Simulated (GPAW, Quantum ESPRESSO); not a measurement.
# S K-edge XANES of TiS2 (P-3m1), part 2 of 5

Aim: the S K edge of TiS2 (P-3m1) by two routes, a Lanczos recursion (XSpectra) and a sum over empty bands (GPAW), to see which features are robust.

Quantum ESPRESSO 7.5 and GPAW 26.7.0; core-hole supercells, plane-wave PAW LDA.

So far. Step 2 (Ground state of the crystal (Quantum ESPRESSO)): The mesh shows no gap, so the system is treated as a metal and the core electron is put at the Fermi level (neutral cell). Step 3 (Spectrum without a core hole, S atom 2 (Quantum …): Main maxima below 24 eV (height): 1.5 eV (1.40), 3.3 eV (2.07), 9.6 eV (1.39), 11.6 eV (1.64), 21.5 eV (1.30) and 23.0 eV (1.25).

The database entry behind the starting cell is an old determination (1949), so it need not match the best structure at ambient conditions.

## (6) The atom with a core hole (Quantum ESPRESSO)

Level of this step: all-electron atom with a core hole and its PAW potential, LDA, scalar-relativistic (Quantum ESPRESSO).

The final state has one core electron fewer, so a PAW data set is made for an atom with that hole.

File S.lda-nl-kjpaw-1sch.ld1.in:

```
&input
   title='S', zed=16., rel=1, iswitch=3, dft='PZ',
   config='1s1 2s2 2p6 3s2 3p5 3d-1'
/
&inputp
   file_pseudopw='S.lda-nl-kjpaw-1sch.UPF', author='',
   lpaw=.true.,
   pseudotype=3,
   lloc=2,
   which_augfun='PSQ',
   rmatch_augfun_nc=.true.,
   nlcc=.true.,
   new_core_ps=.true.,
   rcore=1.5,
   tm=.true.,
   zval=7,
   lgipaw_reconstruction=.true., use_paw_as_gipaw=.true.
/
5
3S  1  0  2.00  0.00  1.50  1.70  0.0
3S  1  0  0.00  6.00  1.50  1.70  0.0
3P  2  1  5.00  0.00  1.50  1.70  0.0
3P  2  1  0.00  3.00  1.50  1.70  0.0
3D  3  2  0.00  1.50  1.60  1.60  0.0
```

Run with:

```console
$ ld1.x < S.lda-nl-kjpaw-1sch.ld1.in > S.lda-nl-kjpaw-1sch.ld1.out
```

Output:

```text
     [... banner and references ...]
PAW data will be used for GIPAW calculation
     --------------------------- All-electron run ----------------------------

     S
     scalar relativistic calculation

     atomic number is 16.00
     dft =PZ   lsd =0 sic =0 latt =0  beta=0.20 tr2=1.0E-14
     Exchange-correlation= PZ
                           (   1   1   0   0   0   0   0)
     mesh =1151 r(mesh) =  99.72449 a.u. xmin = -7.00 dx = 0.01250
     1 Ry =  13.60569312 eV, c = 137.03599908

     n l     nl                  e(Ry)          e(Ha)          e(eV)
     1 0     1S 1( 1.00)      -188.2481       -94.1240     -2561.2453
     2 0     2S 1( 2.00)       -17.7543        -8.8771      -241.5591
     2 1     2P 1( 6.00)       -14.1126        -7.0563      -192.0117
[...]
final scf error:  5.9E-15 reached in  31 iterations

     Etot =    -614.015646 Ry,    -307.007823 Ha,   -8354.108453 eV

     Ekin =     615.127413 Ry,     307.563707 Ha,    8369.234816 eV
     Encl =   -1500.848416 Ry,    -750.424208 Ha,  -20420.082973 eV
     Eh   =     312.508739 Ry,     156.254369 Ha,    4251.897998 eV
     Exc  =     -40.803382 Ry,     -20.401691 Ha,    -555.158293 eV

     normalization and overlap integrals

     s(1S/1S) =  1.000000  <r> =   0.0954  <r2> =    0.0122  r(max) =   0.0625
     s(1S/2S) = -0.001135
     s(1S/3S) = -0.000363
     s(2S/2S) =  1.000000  <r> =   0.4577  <r2> =    0.2488  r(max) =   0.3734
     s(2S/3S) = -0.000195
     s(2P/2P) =  1.000000  <r> =   0.4094  <r2> =    0.2087  r(max) =   0.3019
     s(2P/3P) = -0.000144
     s(3S/3S) =  1.000000  <r> =   1.5705  <r2> =    2.8774  r(max) =   1.3033
     s(3P/3P) =  1.000000  <r> =   1.8394  <r2> =    4.0846  r(max) =   1.4225

[...]
final scf error:  5.9E-15 reached in  31 iterations

     Etot =    -614.015646 Ry,    -307.007823 Ha,   -8354.108453 eV

     Ekin =     615.127413 Ry,     307.563707 Ha,    8369.234816 eV
     Encl =   -1500.848416 Ry,    -750.424208 Ha,  -20420.082973 eV
     Eh   =     312.508739 Ry,     156.254369 Ha,    4251.897998 eV
     Exc  =     -40.803382 Ry,     -20.401691 Ha,    -555.158293 eV

     normalization and overlap integrals

     s(1S/1S) =  1.000000  <r> =   0.0954  <r2> =    0.0122  r(max) =   0.0625
     s(1S/2S) = -0.001135
     s(1S/3S) = -0.000363
     s(2S/2S) =  1.000000  <r> =   0.4577  <r2> =    0.2488  r(max) =   0.3734
     s(2S/3S) = -0.000195
     s(2P/2P) =  1.000000  <r> =   0.4094  <r2> =    0.2087  r(max) =   0.3019
     s(2P/3P) = -0.000144
     s(3S/3S) =  1.000000  <r> =   1.5705  <r2> =    2.8774  r(max) =   1.3033
     s(3P/3P) =  1.000000  <r> =   1.8394  <r2> =    4.0846  r(max) =   1.4225

     ------------------------ End of All-electron run ------------------------

     ---------------------- Testing the pseudopotential ----------------------

     S
     scalar relativistic calculation

     atomic number is 16.00   valence charge is  7.00
     dft = SLA  PZ   NOGX NOGC   lsd =0 sic =0 latt =0  beta=0.20 tr2=1.0E-14
     mesh =1151 r(mesh) =  99.72449 xmin = -7.00 dx = 0.01250

     n l     nl             e AE (Ry)        e PS (Ry)    De AE-PS (Ry)
     1 0     3S   1( 2.00)       -1.45077       -1.45078        0.00000
     2 1     3P   1( 5.00)       -0.64806       -0.64807        0.00000

     eps = 1.5E-17  iter =  4

     Etot =    -614.015646 Ry,    -307.007823 Ha,   -8354.108453 eV
     Etotps =   -63.747696 Ry,     -31.873848 Ha,    -867.331583 eV

     Ekin =      38.094790 Ry,      19.047395 Ha,     518.306018 eV
     Encl =     -86.334792 Ry,     -43.167396 Ha,   -1174.644681 eV
     Ehrt =      25.295685 Ry,      12.647842 Ha,     344.165322 eV
     Ecxc =     -40.803378 Ry,     -20.401689 Ha,    -555.158243 eV
     (Ecc =      -0.176558 Ry,      -0.088279 Ha,      -2.402190 eV)

     ---------------------- End of pseudopotential test ----------------------
```

The job ended after 0.66 s (1 MPI rank of Arm Neoverse V2, shared host; peak memory 0.12 GiB).

Removing the core electron and adding it to the valence shell costs the free atom 2471.4 eV.

## (7) Supercell with XCH, S atom 2 (Quantum ESPRESSO)

The holes are 5.9 Å apart. The excited electron is kept in the cell, where it fills the lowest empty states and screens the hole.

File scf.in:

```
&control
   calculation='scf', prefix='x', pseudo_dir='../pp', outdir='tmp', tprnfor=.true.
/
&system
   ibrav=0, nat=9, ntyp=3, nbnd=45
   ecutwfc=52, ecutrho=560
   occupations='smearing', smearing='mv', degauss=0.015
/
&electrons
   conv_thr=9.0e-08, electron_maxstep=120
   mixing_beta=0.5
/
ATOMIC_SPECIES
Ti 1.0 Ti.lda-spn-kjpaw.UPF
S0 1.0 S.lda-nl-kjpaw-1sch.UPF
S 1.0 S.lda-nl-kjpaw.UPF
CELL_PARAMETERS angstrom
  0.00000000 -5.90975736 0.00000000
  5.11800000 -2.95487868 0.00000000
  -1.70600000 2.95487868 5.69500000
ATOMIC_POSITIONS crystal
Ti   0.00000000 0.00000000 0.00000000
Ti   0.33333333 0.33333333 0.00000000
Ti   0.66666667 0.66666667 0.00000000
S0   0.91666667 0.58333333 0.75000000
S    0.25000000 0.91666667 0.75000000
S    0.58333333 0.25000000 0.75000000
S    0.75000000 0.08333333 0.25000000
S    0.08333333 0.41666667 0.25000000
S    0.41666667 0.75000000 0.25000000
K_POINTS automatic
5 5 5 0 0 0
```

Run with:

```console
$ OMP_NUM_THREADS=1 mpirun --oversubscribe --bind-to none -np 4 pw.x -nk 4 -in scf.in > scf.out
```

Output:

```text
     [... banner and references ...]
[banner, memory and clock lines left out]
using ibrav=0 with symmetry is DISCOURAGED, use correct ibrav instead

     G-vector sticks info

     bravais-lattice index     =            0
     lattice parameter (alat)  =      11.1678  a.u.
     unit-cell volume          =    1162.4125 (a.u.)^3
     number of atoms/cell      =            9
     number of atomic types    =            3
     number of electrons       =        73.00
     number of Kohn-Sham states=           45
     kinetic-energy cutoff     =      52.0000  Ry
     charge density cutoff     =     560.0000  Ry
     scf convergence threshold =      9.0E-08
     mixing beta               =       0.5000
     number of iterations used =            8  plain     mixing
     Exchange-correlation= SLA  PZ   NOGX NOGC
                           (   1   1   0   0   0   0   0)

     celldm(1)=  11.167823  celldm(2)=   0.000000  celldm(3)=   0.000000
     celldm(4)=   0.000000  celldm(5)=   0.000000  celldm(6)=   0.000000

     crystal axes: (cart. coord. in units of alat)
               a(1) = (   0.000000  -1.000000   0.000000 )
               a(2) = (   0.866025  -0.500000   0.000000 )
               a(3) = (  -0.288675   0.500000   0.963661 )

     reciprocal axes: (cart. coord. in units 2 pi/alat)
               b(1) = ( -0.577350 -1.000000  0.345903 )
               b(2) = (  1.154701  0.000000  0.345903 )
               b(3) = (  0.000000  0.000000  1.037710 )

     PseudoPot. #1 for Ti:     Pseudo is Projector augmented-wave + core cor, Zval = 12.0

     ../pp/S.lda-nl-kjpaw-1sch.UPF
     Pseudo is Projector augmented-wave + core cor, Zval =  7.0
[...]
iteration # 14     ecut=    52.00 Ry     beta= 0.50
     Davidson diagonalization with overlap
     ethr =  2.40E-10,  avg # of iterations =  3.2

     End of self-consistent calculation

          k = 0.0000 0.0000 0.0000 (  7357 PWs)   bands (ev):

   -49.3069 -49.2924 -49.2924 -25.9683 -25.9417 -25.9417 -25.8990 -25.8351
   -25.8351 -25.8159 -25.7795 -25.7795  -8.0047  -5.5686  -4.2498  -4.0925
    -4.0856  -4.0856   1.6326   2.0195   2.0195   3.0717   3.3778   3.5495
     3.5495   4.2327   4.4563   4.4563   4.9062   4.9062   5.3562   5.3562
     5.4269   7.2973   7.3468   7.3468   8.1159   8.1159   8.4955   8.7869
     8.7869   9.0884   9.0993   9.0993   9.1370

     [... bands of 22 further k-points ...]

     the Fermi energy is     7.9204 ev

!    total energy              =    -923.87705533 Ry
     total all-electron energy =     -9707.105345 Ry
     estimated scf accuracy    <          5.6E-10 Ry
     smearing contrib. (-TS)   =      -0.00242466 Ry
     internal energy E=F+TS    =    -923.87463067 Ry

     The total energy is F=E-TS. E is the sum of the following terms:
     one-electron contribution =    -227.06960761 Ry
     hartree contribution      =     142.31899099 Ry
     xc contribution           =     -86.42297609 Ry
     ewald contribution        =    -313.98210927 Ry
     one-center paw contrib.   =    -438.71892869 Ry

     convergence has been achieved in  14 iterations

     Forces acting on atoms (cartesian axes, Ry/au):

     atom    1 type  1   force =     0.03760072   -0.02198407    0.02010491
     atom    2 type  1   force =    -0.03783912   -0.02157115    0.02010491
     atom    3 type  1   force =     0.00023840    0.04355521    0.02010491
[...]
atom    8 type  3   force =    -0.00214736   -0.00032963   -0.02127350
     atom    9 type  3   force =     0.00135915   -0.00169485   -0.02127350

     Total force =     0.094398     Total SCF correction =     0.000034

     XML data file, charge density, pseudopotentials, collected wavefunctions
```

It took 80 s on 4 MPI ranks; peak memory 0.41 GiB.

Energy with the hole: -132071.896 eV, cores included.

[end of part 2 of 5]

[Banner, clock and machine lines of the logs are left out without a mark of their own.]

[Logs are printed without paths, hosts, clocks, repeated set-up lines and the standing remarks that a program may print on its own settings, such as how far it seeks lower states.]

[Hosts, paths, dates, database ids (printed as entryN), source tags and the programs' standing remarks are cut or masked in the printed files.]

[Lists of maxima count a maximum above −3 eV only where it reaches 4 % of the highest in the window and stands out from its surroundings by 2 % of it (1.5 % where it reaches 55 %); shoulders and weaker maxima are passed over, and of the rest the first, up to two pre-edge ones and the few strongest are named.]
